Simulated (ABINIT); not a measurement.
# Rb (Im-3m): phonons and their coupling to the electrons

Aim: phonons of metallic Rb (Im-3m) and how strongly they couple to the electrons.

Main program and level: ABINIT 10.8.3; DFT PBEsol, scalar-relativistic, plane waves, PseudoDojo norm-conserving pseudopotentials.

The database entry behind the starting cell lists a temperature near 78 K, so it need not match the best structure at ambient conditions.

### 1. Starting point

The structure is cubic, space group Im-3m (No. 229). The conventional cell has a = 5.605 Å, b = 5.605 Å, c = 5.605 Å, α = 90.00°, β = 90.00°, γ = 90.00°. Nearest to Rb lie 8 Rb at 4.85 Å.

As a file:

```cif
data_structure
_symmetry_space_group_name_H-M 'Im-3m'
_symmetry_Int_Tables_number 229
_cell_length_a 5.6050
_cell_length_b 5.6050
_cell_length_c 5.6050
_cell_angle_alpha 90.000
_cell_angle_beta 90.000
_cell_angle_gamma 90.000
_cell_volume 176.09
loop_
_atom_site_label
_atom_site_type_symbol
_atom_site_symmetry_multiplicity
_atom_site_Wyckoff_symbol
_atom_site_fract_x
_atom_site_fract_y
_atom_site_fract_z
_atom_site_occupancy
Rb1 Rb 2 a 0.00000 0.00000 0.00000 1
```

### 2. A probe with smearing

A first run with smearing and empty bands tells whether the crystal has a gap, which decides between fixed occupations and smearing later on.

The input, probe.abi:

```
# ground state
tolvrs 1.0d-08
prtden 1
prtwf 1

# basis, mesh and filling
ecut 19.0
ngkpt 4 4 4
nshiftk 1
shiftk 0.0 0.0 0.0
istwfk *1
occopt 7
tsmear 0.005
nband 10
nstep 100
diemac 9.0
prtebands 0
prtgsr 0

# cell and atoms
acell 9.172867403 9.172867403 9.172867403
rprim 
    -0.5773502692 0.5773502692 0.5773502692
    0.5773502692 -0.5773502692 0.5773502692
    0.5773502692 0.5773502692 -0.5773502692
ntypat 1
znucl 37
natom 1
typat 1
xred 
    0.0 0.0 0.0
pp_dirpath "./pseudo"
pseudos "Rb.upf"
```

On the command line:

```sh
OMP_NUM_THREADS=1 mpirun -n 4 abinit probe.abi > probe.log
```

Numbers of over 12 decimals in the logs are rounded to 6 here.

probe.abo, the main output file:

```text
[banners, grids, parts of the stress and lines that vanish by symmetry left out]
- input  file    -> probe.abi
- output file    -> probe.abo
- root for input  files -> probei
[...]
Symmetries : space group Im -3 m (#229); Bravais cI (body-center cubic)
[...]
mpw =        2382          nfft =       46656          nkpt =           8
[...]
== DATASET  1 ==================================================================
[...]
cutoff_energies: {ecut:  19.0, pawecutdg:  -1.0, }
[...]
ETOT  1  -27.036755368393    -2.704E+01 1.253E-02 7.173E-01
 ETOT  2  -27.042049243100    -5.294E-03 1.668E-04 2.183E-02
 ETOT  3  -27.042050622198    -1.379E-06 6.881E-05 6.904E-04
 ETOT  4  -27.042050657343    -3.514E-08 5.912E-05 6.918E-05
 ETOT  5  -27.042050660058    -2.715E-09 1.964E-05 5.960E-06
 ETOT  6  -27.042050660607    -5.496E-10 2.009E-05 2.441E-08
 ETOT  7  -27.042050660609    -1.926E-12 7.435E-06 1.544E-09
 At SCF step    7       vres2   =  1.54E-09 < tolvrs=  1.00E-08 =>converged.
[...]
sigma(1 1)=  7.32718584E-06  sigma(3 2)=  0.00000000E+00
  sigma(2 2)=  7.32718584E-06  sigma(3 1)=  0.00000000E+00
  sigma(3 3)=  7.32718584E-06  sigma(2 1)=  0.00000000E+00
[...]
convergence: {deltae: -1.926E-12, res2:  1.544E-09, residm:  7.435E-06, diffor: null, }
etotal    :  -2.70420507E+01
[...]
sigma(1 1)=  7.32718584E-06  sigma(3 2)=  0.00000000E+00
  sigma(2 2)=  7.32718584E-06  sigma(3 1)=  0.00000000E+00
  sigma(3 3)=  7.32718584E-06  sigma(2 1)=  0.00000000E+00
[...]
- sigma(1 1)=  2.15573250E-01  sigma(3 2)=  0.00000000E+00
- sigma(2 2)=  2.15573250E-01  sigma(3 1)=  0.00000000E+00
- sigma(3 3)=  2.15573250E-01  sigma(2 1)=  0.00000000E+00
[...]
fcart     -0.0000000000E+00 -0.0000000000E+00 -0.0000000000E+00
           strten      7.3271858388E-06  7.3271858388E-06  7.3271858388E-06
================================================================================

[key lines of the parts left out:]
pressure_GPa:  -2.1557E-01
```

The job ended after 2 s (4 MPI ranks of AMD EPYC 9R45, shared host; 7.3 s of CPU time).

Read from the output:

```yaml
volume_per_atom: 88.04 Å³
pressure: -0.2156 GPa
gap_on_the_k_mesh: 0 eV
```

No gap opens on this mesh, so smearing is kept; the printed pressure holds the stress of the finite basis too.

### 3. Relaxing the cell and atoms

The harmonic expansion needs vanishing forces, and a free crystal bears no stress, so cell and atoms are brought to rest. Stress is more sensitive to the basis than forces are: the last 3 Ha under the cutoff are smoothed with ecutsm, and the cutoff is raised above that of the later runs.

The input, relax.abi:

```
# relaxation
ionmov 2
optcell 2
dilatmx 1.08
ntime 40
tolmxf 1.0d-05
tolvrs 1.0d-14
prtwf 0
prtden 0
chksymtnons 0

# basis, mesh and filling
ecut 25.0
ecutsm 3.0
ngkpt 8 8 8
nshiftk 1
shiftk 0.0 0.0 0.0
istwfk *1
occopt 7
tsmear 0.01
nband 10
nstep 100
diemac 1000000.0
prtebands 0
prtgsr 0

# cell and atoms
acell 9.172867403 9.172867403 9.172867403
rprim 
    -0.5773502692 0.5773502692 0.5773502692
    0.5773502692 -0.5773502692 0.5773502692
    0.5773502692 0.5773502692 -0.5773502692
ntypat 1
znucl 37
natom 1
typat 1
xred 
    0.0 0.0 0.0
pp_dirpath "./pseudo"
pseudos "Rb.upf"
```

On the command line:

```sh
OMP_NUM_THREADS=1 mpirun -n 4 abinit relax.abi > relax.log
```

relax.abo, the main output file:

```text
[banners, grids, parts of the stress and lines that vanish by symmetry left out]
- input  file    -> relax.abi
- output file    -> relax.abo
- root for input  files -> relaxi
[...]
Symmetries : space group Im -3 m (#229); Bravais cI (body-center cubic)
[...]
mpw =        4529          nfft =      110592          nkpt =          29
[...]
== DATASET  1 ==================================================================
[...]
cutoff_energies: {ecut:  25.0, pawecutdg:  -1.0, }
[...]
ETOT  1  -27.039411288117    -2.704E+01 5.303E-02 8.714E-01
 ETOT  2  -27.044759515249    -5.348E-03 4.000E-03 1.665E-01
 ETOT  3  -27.044773769331    -1.425E-05 6.334E-04 3.496E-03
 ETOT  4  -27.044774422668    -6.533E-07 1.531E-04 4.399E-05
 ETOT  5  -27.044774425874    -3.205E-09 9.296E-05 4.529E-06
[...]
At SCF step   11       vres2   =  7.34E-17 < tolvrs=  1.00E-14 =>converged.
[...]
sigma(1 1)=  1.52613230E-06  sigma(3 2)=  0.00000000E+00
  sigma(2 2)=  1.52613230E-06  sigma(3 1)=  0.00000000E+00
  sigma(3 3)=  1.52613230E-06  sigma(2 1)=  0.00000000E+00
[...]
convergence: {deltae:  2.192E-12, res2:  7.337E-17, residm:  1.824E-05, diffor: null, }
etotal    :  -2.70447744E+01
[...]
ETOT  1  -27.044774514162    -2.704E+01 1.047E-05 6.011E-04
[...]
At SCF step    8       vres2   =  1.65E-15 < tolvrs=  1.00E-14 =>converged.
[...]
sigma(1 1)=  1.51344117E-06  sigma(3 2)=  0.00000000E+00
  sigma(2 2)=  1.51344117E-06  sigma(3 1)=  0.00000000E+00
  sigma(3 3)=  1.51344117E-06  sigma(2 1)=  0.00000000E+00
[...]
convergence: {deltae:  1.066E-13, res2:  1.647E-15, residm:  1.066E-06, diffor: null, }
etotal    :  -2.70447746E+01
[...]
ETOT  1  -27.044299691907    -2.704E+01 2.269E-03 8.160E+00
[...]
ETOT  9  -27.044781717539    -6.146E-13 5.702E-07 2.201E-13
 ETOT 10  -27.044781717538     8.491E-13 2.427E-06 1.568E-15
 At SCF step   10       vres2   =  1.57E-15 < tolvrs=  1.00E-14 =>converged.
[...]
sigma(1 1)= -2.60686828E-08  sigma(3 2)=  0.00000000E+00
  sigma(2 2)= -2.60686828E-08  sigma(3 1)=  0.00000000E+00
  sigma(3 3)= -2.60686828E-08  sigma(2 1)=  0.00000000E+00
[...]
convergence: {deltae:  8.491E-13, res2:  1.568E-15, residm:  2.427E-06, diffor: null, }
etotal    :  -2.70447817E+01
[...]
At Broyd/MD step   3, gradients are converged :
[...]
sigma(1 1)= -2.60686828E-08  sigma(3 2)=  0.00000000E+00
  sigma(2 2)= -2.60686828E-08  sigma(3 1)=  0.00000000E+00
  sigma(3 3)= -2.60686828E-08  sigma(2 1)=  0.00000000E+00
[...]
- sigma(1 1)= -7.66967126E-04  sigma(3 2)=  0.00000000E+00
- sigma(2 2)= -7.66967126E-04  sigma(3 1)=  0.00000000E+00
- sigma(3 3)= -7.66967126E-04  sigma(2 1)=  0.00000000E+00
[...]
fcart     -0.0000000000E+00 -0.0000000000E+00 -0.0000000000E+00
           strten     -2.6068682763E-08 -2.6068682763E-08 -2.6068682763E-08
================================================================================

[key lines of the parts left out:]
pressure_GPa:   7.6697E-04
Total energy (etotal) [Ha]= -2.70447817175385E+01
```

It took 18 s on 4 MPI ranks; 72 s of CPU time.

Relaxation path:

```csv
step,energy less that of the first step (eV),largest force (eV/Å),volume (Å³)
1,0.0000,0.0000,88.04
2,0.0000,0.0000,88.03
3,-0.0002,0.0000,86.62
```

```csv
"conventional cell, symmetrised",before,after,change
a (Å),5.605,5.575,-0.5 %
b (Å),5.605,5.575,-0.5 %
c (Å),5.605,5.575,-0.5 %
volume (Å³/atom),88.04,86.62,-1.6 %
```

Final coordinates:

```cif
data_structure
_symmetry_space_group_name_H-M 'P 1'
_symmetry_Int_Tables_number 1
_cell_length_a 4.8278
_cell_length_b 4.8278
_cell_length_c 4.8278
_cell_angle_alpha 109.471
_cell_angle_beta 109.471
_cell_angle_gamma 109.471
_cell_volume 86.62
loop_
_atom_site_label
_atom_site_type_symbol
_atom_site_fract_x
_atom_site_fract_y
_atom_site_fract_z
_atom_site_occupancy
Rb1 Rb 0.00000 0.00000 0.00000 1
```

This step gave:

```
volume per atom : 86.62 Å³
pressure        : 7.67e-4 GPa
```

The volume changes by -1.6 % in this run and stands -1.6 % from the first cell.

### 4. Ground state

First-order wavefunctions inherit every error of the ground state, hence the very tight tolvrs. Smearing stays on, as the first look found no gap above 0.3 eV.

The input, gs.abi:

```
# ground state
tolvrs 1.0d-16
prtden 1
prtwf 1

# basis, mesh and filling
ecut 19.0
ngkpt 8 8 8
nshiftk 1
shiftk 0.0 0.0 0.0
istwfk *1
occopt 7
tsmear 0.01
nband 10
nstep 100
diemac 1000000.0
prtebands 0
prtgsr 0

# cell and atoms
acell 9.123179014 9.123179014 9.123179014
rprim 
    -0.5773502692 0.5773502692 0.5773502692
    0.5773502692 -0.5773502692 0.5773502692
    0.5773502692 0.5773502692 -0.5773502692
ntypat 1
znucl 37
natom 1
typat 1
xred 
    0.0 0.0 0.0
pp_dirpath "./pseudo"
pseudos "Rb.upf"
```

On the command line:

```sh
OMP_NUM_THREADS=1 mpirun -n 4 abinit gs.abi > gs.log
```

gs.abo, the main output file:

```text
[banners, grids, parts of the stress and lines that vanish by symmetry left out]
- input  file    -> gs.abi
- output file    -> gs.abo
- root for input  files -> gsi
[...]
Symmetries : space group Im -3 m (#229); Bravais cI (body-center cubic)
[...]
mpw =        2340          nfft =       46656          nkpt =          29
[...]
== DATASET  1 ==================================================================
[...]
cutoff_energies: {ecut:  19.0, pawecutdg:  -1.0, }
[...]
ETOT  1  -27.039911201348    -2.704E+01 2.409E-02 6.507E-01
 ETOT  2  -27.044332766877    -4.422E-03 2.195E-03 3.144E-02
 ETOT  3  -27.044335948728    -3.182E-06 2.269E-03 6.344E-04
 ETOT  4  -27.044336000836    -5.211E-08 5.913E-04 5.248E-05
 ETOT  5  -27.044336003455    -2.618E-09 7.851E-05 1.178E-05
[...]
ETOT 10  -27.044336004243     2.274E-13 2.297E-05 7.596E-15
 ETOT 11  -27.044336004244    -5.365E-13 3.839E-05 5.185E-17
 At SCF step   11       vres2   =  5.19E-17 < tolvrs=  1.00E-16 =>converged.
[...]
sigma(1 1)=  8.40820351E-06  sigma(3 2)=  0.00000000E+00
  sigma(2 2)=  8.40820351E-06  sigma(3 1)=  0.00000000E+00
  sigma(3 3)=  8.40820351E-06  sigma(2 1)=  0.00000000E+00
[...]
convergence: {deltae: -5.365E-13, res2:  5.185E-17, residm:  3.839E-05, diffor: null, }
etotal    :  -2.70443360E+01
[...]
sigma(1 1)=  8.40820351E-06  sigma(3 2)=  0.00000000E+00
  sigma(2 2)=  8.40820351E-06  sigma(3 1)=  0.00000000E+00
  sigma(3 3)=  8.40820351E-06  sigma(2 1)=  0.00000000E+00
[...]
- sigma(1 1)=  2.47377888E-01  sigma(3 2)=  0.00000000E+00
- sigma(2 2)=  2.47377888E-01  sigma(3 1)=  0.00000000E+00
- sigma(3 3)=  2.47377888E-01  sigma(2 1)=  0.00000000E+00
[...]
fcart     -0.0000000000E+00 -0.0000000000E+00 -0.0000000000E+00
           strten      8.4082035089E-06  8.4082035089E-06  8.4082035089E-06
================================================================================

[key lines of the parts left out:]
pressure_GPa:  -2.4738E-01
```

Run time: 4.4 s. Hardware: 4 MPI ranks.

This step gave:

```
pressure : -0.2474 GPa
```

The cell stands at -0.25 GPa: the relaxation ran with a smoothed and higher cutoff, and the difference is a stress of the finite basis.

(Part 1 of 5 ends here.)

[Host names and launcher messages were left out of these logs when they were recorded.]

[Logs are printed without paths, hosts, clocks, repeated set-up lines and the standing remarks that a program may print on its own settings, such as how far it seeks lower states.]

[Hosts, paths, dates, database ids (printed as entryN), source tags and the programs' standing remarks are cut or masked in the printed files.]
